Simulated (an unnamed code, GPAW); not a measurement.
# HfS2 (model structure) sheet: optical absorption

Wanted: the polarisability per area and the absorbance of a HfS2 (model structure) sheet. The cell was made here by substitution or stacking, whether or not such a phase is known. The cell is first relaxed with the unnamed code.

Calculated with GPAW 26.7.0; DFT, revPBE, plane-wave PAW (GPAW data sets), scalar-relativistic, RPA, optical limit.

Most raw output is cut from this account.

## (1) Set-up

The cell holds 3 atoms: 1 Hf and 2 S. Cell: a = 3.536 Å, b = 3.536 Å, c = 29.703 Å, α = 90.0°, β = 90.0°, γ = 120.0°. All Ti replaced by Hf in a single layer of TiS2. Vacuum lies along c. The height across the vacuum is the one that the program set for its solve, not the one typed.

Coordinates:

```cif
data_structure
_symmetry_space_group_name_H-M 'P 1'
_symmetry_Int_Tables_number 1
_cell_length_a 3.5365
_cell_length_b 3.5365
_cell_length_c 29.7028
_cell_angle_alpha 90.000
_cell_angle_beta 90.000
_cell_angle_gamma 120.000
_cell_volume 321.72
loop_
_atom_site_label
_atom_site_type_symbol
_atom_site_fract_x
_atom_site_fract_y
_atom_site_fract_z
_atom_site_occupancy
Hf1 Hf 0.00000 0.00000 0.31727 1
S2 S 0.33333 0.66667 0.26759 1
S3 S 0.66667 0.33333 0.36695 1
```

## (2) Relaxation

Spectra hang on bond lengths, so the cell is first brought to its minimum.

This step: DFT, revPBE, plane-wave PAW, default files, scalar-relativistic, relaxation (unnamed code).

The input, input.yaml:

```yaml
crystal:
  lattice:
    - [3.5364918917, 2.9e-09, 0.0]
    - [-1.7682459484, 3.0626918171, 0.0]
    - [0.0, 0.0, 18.8475]
  atoms:
    - { symbol: Hf, position: [0.0, 0.0, 0.5] }
    - { symbol: S, position: [0.3333333333, 0.6666666667, 0.42170327] }
    - { symbol: S, position: [0.6666666667, 0.3333333333, 0.57829673] }
  periodic: [true, true, false]
kpoints:
  mp_grid: { grid: [7, 7, 1] }
scf:
  occupations: { method: fermi_dirac, width: 0.05 }
hamiltonian:
  xc: revpbe
output:
  forces: true
  stress: true
relax:
  f_tol: 0.02
  max_steps: 50
  cell: {}
```

On the command line:

```console
$ dft run input.yaml --threads 1 --pin off --max-ram 4096MiB --backend cpu --events-out ev --progress --plain --runs-dir out
```

Elapsed: 19 s, on 1 thread of Intel Xeon Platinum 8488C (Sapphire Rapids), shared host; peak memory 0.55 GiB.

With the open boundary the program solves in a cell lengthened to 29.7 Å along the normal; volumes below are of that cell.

Step by step:

| step | energy less that of the first step (eV) | largest force component (eV/Å) | volume (Å³) |
| --- | --- | --- | --- |
| 1 | 0.0000 | 0.4326 | 321.72 |
| 2 | -0.1247 | 0.0840 | 348.92 |
| 3 | -0.1249 | 0.0655 | 349.21 |
| 4 | -0.1254 | 0.0003 | 348.45 |
| 5* | -0.1263 | 0.0009 | 348.45 |

Relaxation steps marked * repeat the geometry before them on a plane-wave basis chosen anew for their cell, so energy and pressure can jump there.

The run keeps the 12 symmetry operations that it works with, so distortions that break them were not tested.

| cell as run | before | after | change |
| --- | --- | --- | --- |
| a (Å) | 3.536 | 3.680 | +4.1 % |
| b (Å) | 3.536 | 3.680 | +4.1 % |

The atoms that moved most (Å, along periodic axes as changes of fractional coordinates times the final cell, across vacuum about the mean position):

| atom | dx | dy | dz | length |
| --- | --- | --- | --- | --- |
| S3 | 0.000 | 0.000 | -0.029 | 0.029 |
| S2 | 0.000 | 0.000 | 0.029 | 0.029 |

The relaxed structure:

```xyz
3
Lattice="3.6805 0.0000 0.0000 -1.8402 3.1874 0.0000 0.0000 0.0000 29.7028" Properties=species:S:1:pos:R:3
Hf    0.0000    0.0000    9.4238
S     0.0000    2.1249    7.9775
S     1.8402    1.0625   10.8700
```

The relaxation ends with a largest force component of 8.6e-4 eV/Å.

## (3) Ground state

The self-consistent density comes first; it also tells whether there is a gap, which decides the occupations and the need for a Drude term.

This step: DFT, revPBE, plane-wave PAW (GPAW data sets), scalar-relativistic, ground state (GPAW 26.7.0).

The cell differs from the one that the last finished run ended in (c 29.703 → 18.848 Å).

The input, gs.py:

```python
from ase import Atoms
from ase.dft.bandgap import bandgap
from gpaw import GPAW, PW, FermiDirac

atoms = Atoms(['Hf', 'S', 'S'],
              cell=[[3.680480265579, 0.000000003001, 0.000000000000],
                    [-1.840240135388, 3.187389406618, 0.000000000000],
                    [0.000000000000, 0.000000000000, 18.847500000000]],
              scaled_positions=[[0.000000000000, 0.000000000000, 0.500000000000],
                                [0.333333333333, 0.666666666667, 0.423266946100],
                                [0.666666666667, 0.333333333333, 0.576733053900]],
              pbc=[True, True, False])
atoms.calc = GPAW(mode=PW(450), xc='revPBE', kpts={'size': (7, 7, 1), 'gamma': True},
                  occupations=FermiDirac(0.05), maxiter=150, txt='gs.txt')
print('energy (eV)', atoms.get_potential_energy())
print('Fermi level (eV)', atoms.calc.get_fermi_level())
print('valence electrons', atoms.calc.get_number_of_electrons())
print('gap (eV)', bandgap(atoms.calc, output=None)[0])
print('direct gap (eV)', bandgap(atoms.calc, direct=True, output=None)[0])
atoms.calc.write('gs.gpw')
```

On the command line:

```console
$ OMP_NUM_THREADS=1 python gs.py
```

This step gave:

| Quantity | Value |
| --- | --- |
| energy | -19.62 eV |
| Fermi energy | -2.181 eV |
| gap on the k-mesh | 1.453 eV |
| direct gap on the mesh | 2.131 eV |
| electrons | 24 |

There is a gap, 1.45 eV on this mesh (points off the mesh can give less), so no carriers' term is needed.

## (4) Bands for the response

The response needs many more empty bands than the density does.

This step: DFT, revPBE, plane-wave PAW (GPAW data sets), scalar-relativistic, bands at fixed density (GPAW 26.7.0).

The input, nscf.py:

```python
from ase.dft.bandgap import bandgap
from gpaw import GPAW, FermiDirac

calc = GPAW('gs.gpw').fixed_density(kpts={'size': (18, 18, 1), 'gamma': True}, nbands=55, convergence={'bands': 49},
                                    occupations=FermiDirac(0.001), txt='nscf.txt')
print('gap (eV)', bandgap(calc, output=None)[0])
print('direct gap (eV)', bandgap(calc, direct=True, output=None)[0])
print('top band over the Fermi level (eV)', min(calc.get_eigenvalues(kpt=k)[48] for k in range(len(calc.get_ibz_k_points()))) - calc.get_fermi_level())
calc.write('full.gpw', mode='all')
```

On the command line:

```console
$ OMP_NUM_THREADS=1 python nscf.py
```

Numbers from this step:

* gap on the k-mesh: 1.422 eV

## (5) Dielectric function, RPA

Local fields let the induced charge screen the field inside the cell, which as a rule lowers ε, most along directions where the density is uneven.

This step: DFT, revPBE, plane-wave PAW (GPAW data sets), scalar-relativistic, RPA, optical limit (GPAW 26.7.0).

The input, df.py:

```python
from gpaw.response.df import DielectricFunction

df = DielectricFunction('full.gpw', frequencies={'type': 'nonlinear', 'domega0': 0.03, 'omega2': 8},
                        ecut=50,
                        eta=0.1,
                        nbands=49,
                        truncation='2D',
                        txt='df.txt')
for direction in ['x', 'z']:
    df.get_polarizability(xc='RPA', direction=direction, filename=f'df_{direction}.csv')
```

On the command line:

```console
$ OMP_NUM_THREADS=1 python df.py
```

This step gave:

| Quantity | Value |
| --- | --- |
| static polarisability along x | 3.403 Å |
| strongest absorbance peak | 6.194 eV |
| peak absorbance | 14.13 % |

Some rows of df_x.csv (energy; Re and Im without local fields; Re and Im with them):

```text
0.000000, 3.878296, -0.000000, 3.402934, -0.000000
0.460735, 3.947667, 0.031142, 3.460603, 0.025855
0.943989, 4.198815, 0.077642, 3.668343, 0.063945
1.451455, 4.811830, 0.185392, 4.168682, 0.149747
1.984998, 6.724121, 0.851025, 5.676760, 0.649870
2.546682, 5.879375, 8.690602, 5.868995, 6.599750
3.138794, -0.558240, 2.601575, -0.538669, 2.569706
3.763875, 0.824114, 1.212966, 0.629000, 1.191852
4.424758, 2.404052, 1.671477, 2.059348, 1.488167
5.124608, 3.565362, 3.315469, 3.141994, 2.699338
5.866977, 1.204171, 3.729816, 1.271440, 3.096086
6.655862, -0.323406, 3.360908, -0.155166, 3.181582
7.495775, -0.969071, 2.086344, -0.989197, 2.059298
8.391833, -0.566287, 1.773750, -0.663474, 1.655145
9.349861, -0.664450, 1.663898, -0.809135, 1.467358
10.376517, -1.188704, 1.304039, -1.232785, 1.099722
11.479449, -0.633753, 0.859850, -0.737775, 0.495978
12.667487, -0.647604, 0.865186, -0.483460, 0.564588
13.950874, -0.929833, 0.822168, -0.459346, 0.668251
15.341572, -0.869923, 0.513616, -0.467555, 0.568408
16.853625, -0.675169, 0.251831, -0.470835, 0.314932
```

Values under the direct gap are tails of Lorentzian lines. Table of absorbance of the free sheet, E ∥ x by photon energy; read off at these points:

| photon energy (eV) | absorbance of the free sheet, E ∥ x (%) |
| --- | --- |
| 0.00 | 0 |
| 0.50 | 0.00903 |
| 1.00 | 0.0446 |
| 1.50 | 0.157 |
| 2.00 | 0.889 |
| 2.50 | 8.61 |
| 2.86 | 13.0 |
| 3.00 | 7.68 |
| 3.50 | 5.61 |
| 4.00 | 3.18 |
| 4.50 | 4.89 |
| 5.00 | 5.85 |
| 5.50 | 11.3 |
| 5.71 | 11.5 |
| 6.00 | 12.7 |
| 6.18 | 14.1 |
| 6.50 | 12.6 |
| 7.00 | 12.9 |
| 7.50 | 8.91 |
| 8.00 | 9.31 |
| 8.50 | 8.24 |
| 9.00 | 9.17 |
| 9.50 | 8.16 |
| 9.75 | 9.88 |
| 10.00 | 8.03 |
| 10.50 | 6.01 |
| 11.00 | 4.87 |
| 11.50 | 3.49 |
| 12.00 | 4.01 |
| 12.50 | 4.85 |
| 13.00 | 4.65 |
| 13.50 | 5.24 |
| 14.00 | 5.56 |
| 14.50 | 5.08 |
| 15.00 | 4.90 |
| 15.50 | 5.01 |
| 16.00 | 4.91 |
| 16.50 | 3.72 |
| 17.00 | 3.13 |

The Im polarisability per area has structure finer than the step of the table below, so its rows give means over 0.5 eV, whole bins alone (the curve runs from 0 to 17.5 eV). Peaks (eV: height): E ∥ x 2.86: 8.24, 6.18: 4.21; E ∥ z 12.18: 0.300, 15.15: 0.337, 17.07: 0.437.

Values under the direct gap are tails of Lorentzian lines. The Im polarisability per area by photon energy; means over each step:

| photon energy (eV) | E ∥ x (Å) | E ∥ z (Å) |
| --- | --- | --- |
| 0.5 | 0.0288 | 1.4e-4 |
| 1.0 | 0.0719 | 2.9e-4 |
| 1.5 | 0.175 | 4.6e-4 |
| 2.0 | 0.942 | 7.1e-4 |
| 2.5 | 5.40 | 0.00185 |
| 3.0 | 4.97 | 0.00332 |
| 3.5 | 2.19 | 0.00514 |
| 4.0 | 1.29 | 0.0112 |
| 4.5 | 1.60 | 0.0112 |
| 5.0 | 2.15 | 0.00835 |
| 5.5 | 3.58 | 0.0148 |
| 6.0 | 3.74 | 0.0310 |
| 6.5 | 3.48 | 0.0574 |
| 7.0 | 3.22 | 0.0435 |
| 7.5 | 2.18 | 0.0391 |
| 8.0 | 1.96 | 0.0439 |
| 8.5 | 1.73 | 0.0624 |
| 9.0 | 1.74 | 0.0565 |
| 9.5 | 1.57 | 0.0664 |
| 10.0 | 1.44 | 0.0715 |
| 10.5 | 0.960 | 0.123 |
| 11.0 | 0.700 | 0.125 |
| 11.5 | 0.534 | 0.169 |
| 12.0 | 0.559 | 0.260 |
| 12.5 | 0.618 | 0.228 |
| 13.0 | 0.626 | 0.220 |
| 13.5 | 0.663 | 0.226 |
| 14.0 | 0.647 | 0.183 |
| 14.5 | 0.571 | 0.183 |
| 15.0 | 0.534 | 0.285 |
| 15.5 | 0.535 | 0.313 |
| 16.0 | 0.475 | 0.317 |
| 16.5 | 0.369 | 0.379 |
| 17.0 | 0.313 | 0.426 |

Table of Re polarisability per area by photon energy:

| photon energy (eV) | E ∥ x (Å) | E ∥ z (Å) |
| --- | --- | --- |
| 0 | 3.40 | 0.331 |
| 1 | 3.71 | 0.333 |
| 2 | 5.76 | 0.337 |
| 3 | -1.80 | 0.345 |
| 4 | 1.43 | 0.354 |
| 5 | 2.96 | 0.366 |
| 6 | 1.57 | 0.404 |
| 7 | -0.573 | 0.375 |
| 8 | -0.887 | 0.409 |
| 9 | -0.813 | 0.422 |
| 10 | -1.11 | 0.470 |
| 11 | -0.978 | 0.478 |
| 12 | -0.506 | 0.501 |
| 13 | -0.370 | 0.451 |
| 14 | -0.475 | 0.422 |
| 15 | -0.444 | 0.561 |
| 16 | -0.541 | 0.542 |
| 17 | -0.429 | 0.495 |

## (6) Outcome

```json
{"static polarisability along x": "3.40 Å", "strongest absorbance peak": "6.19 eV", "peak absorbance": "14.1 %"}
```

What this shows: At this level (revPBE, RPA) the HfS2 sheet has a static in-plane polarisability of 3.40 Å and absorbs 3.3 % of green light at normal incidence. In the base run the highest peak of the absorbance is 14.1 % of normally incident light, at 6.19 eV (E ∥ x, up to 17 eV). On the mesh the gap is 1.42 eV and the least direct gap 2.13 eV, so on this mesh the band edges lie at different points. Excitons and phonon-assisted transitions are missing; revPBE gaps are as a rule too small, which pulls the onset down and the polarisability up. Spin-orbit coupling is left out although heavy atoms are present. The sum runs over mesh points, so small or evenly spaced maxima can still be ripples of the mesh. The curves end at 17 eV, about where the summed bands run out. GPAW gives the polarisability directly, with the Coulomb interaction cut off across the sheet. In this version of GPAW the matrix elements of the optical limit are incomplete, which can lower ε − 1 by up to a tenth where first-row anions or d states rule, and shift it by more in d metals.

[Machine, clock and banner lines and Python warnings are left out of the logs.]

[Logs are printed without paths, hosts, clocks, repeated set-up lines and the standing remarks that a program may print on its own settings, such as how far it seeks lower states.]

[Hosts, paths, dates, database ids (printed as entryN), source tags and the programs' standing remarks are cut or masked in the printed files.]
